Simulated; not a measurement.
The system is EuCr2As2, space group I4/mmm.

It takes space group I4/mmm (No. 139, tetragonal). Conventional cell: a = 4.033 Å, b = 4.033 Å, c = 11.916 Å, α = 90.00°, β = 90.00°, γ = 90.00°. Nearest to Eu lie 8 As at 3.27 Å and 8 Cr at 3.60 Å. Nearest to Cr lie 4 As at 2.44 Å and 4 Cr at 2.85 Å and 4 Eu at 3.60 Å. Nearest to As lie 4 Cr at 2.44 Å and 1 As at 3.20 Å and 4 Eu at 3.27 Å. Farther neighbours are not listed.

```yaml
crystal:
  lattice:
    - [-2.01670, 2.01670, 5.95823]
    - [4.03340, -4.03340, 11.91645]
    - [2.01670, 2.01670, -5.95823]
  atoms:
    - { symbol: Eu, position: [0.00000, 0.00000, 0.00000] }
    - { symbol: Eu, position: [0.00000, 0.50000, 0.00000] }
    - { symbol: Cr, position: [0.75000, 0.12500, 0.50000] }
    - { symbol: Cr, position: [0.75000, 0.62500, 0.50000] }
    - { symbol: Cr, position: [0.25000, 0.37500, 0.50000] }
    - { symbol: Cr, position: [0.25000, 0.87500, 0.50000] }
    - { symbol: As, position: [0.63423, 0.31712, 0.00000] }
    - { symbol: As, position: [0.63423, 0.81712, 0.00000] }
    - { symbol: As, position: [0.36577, 0.18288, 0.00000] }
    - { symbol: As, position: [0.36577, 0.68288, 0.00000] }
```

Method: PBE with U = 6 eV on Eu f; plane-wave spin-polarised DFT, collinear, PAW, self-consistent single point; PAW set soft_1. Settings: cutoff 420 eV, 12×6×12 k-mesh, Fermi-Dirac occupations, smearing width 0.05 eV, search for lower states off, initial order antiferro q=(0,1/2,0) +--++-, supercell matrix ([1, 0, 0], [0, 2, 0], [0, 0, 1]), start orbitals atoms, PAW set soft 1, starting moments 7 -7 -2.5 2.5 2.5 -2.5 0 0 0 0 μB. Functional: PBE with U = 6 eV on Eu f. The cell is a computed entry of a database, at its computed volume; whether it is the phase that this substance takes at low temperature was not checked, so the results belong to this structure alone. The program's own search for lower states was off in the run that this rests on. The 4f shell is half filled, so it carries no orbital moment to first order.

Give the site moment at this level of theory.

By Hund's rule a half-filled 4f shell holds seven parallel spins, so Eu carries about 7 μB. Opposed moments of equal size cancel, so the cell has no net moment. Symmetry leaves 3 kinds of site among the 10 atoms, and equivalent atoms carry values of equal size. Of the site moment by atom, the largest in size is 6.93 μB, on Eu1.

Site moment by atom:

| atom | site moment (μB) |
| --- | --- |
| Eu1 | 6.93 |
| Eu2 | -6.93 |
| Cr3 | -2.12 |
| Cr4 | 2.12 |
| Cr5 | 2.12 |
| Cr6 | -2.12 |
| As7 | -0.04 |
| As8 | 0.04 |
| As9 | 0.04 |
| As10 | -0.04 |

Cost of the run (SCF, PBE+U, spin-polarised, EuCr2As2, 10 atoms, k-mesh 12×6×12, cutoff 420 eV): 79 s of wall time on 4 threads of Intel Xeon Platinum 8488C (Sapphire Rapids), shared host.

[Logs and program files are shortened in this print: banners, set-up blocks, solver, clock and traceback lines can be left out without a mark of their own.]

[Logs are printed without paths, hosts, clocks, repeated set-up lines and the standing remarks that a program may print on its own settings, such as how far it seeks lower states.]

[Hosts, paths, dates, database ids (printed as entryN), source tags and the programs' standing remarks are cut or masked in the printed files.]

[Where a cell is said to come from a database of computed structures, the database is the Materials Project.]
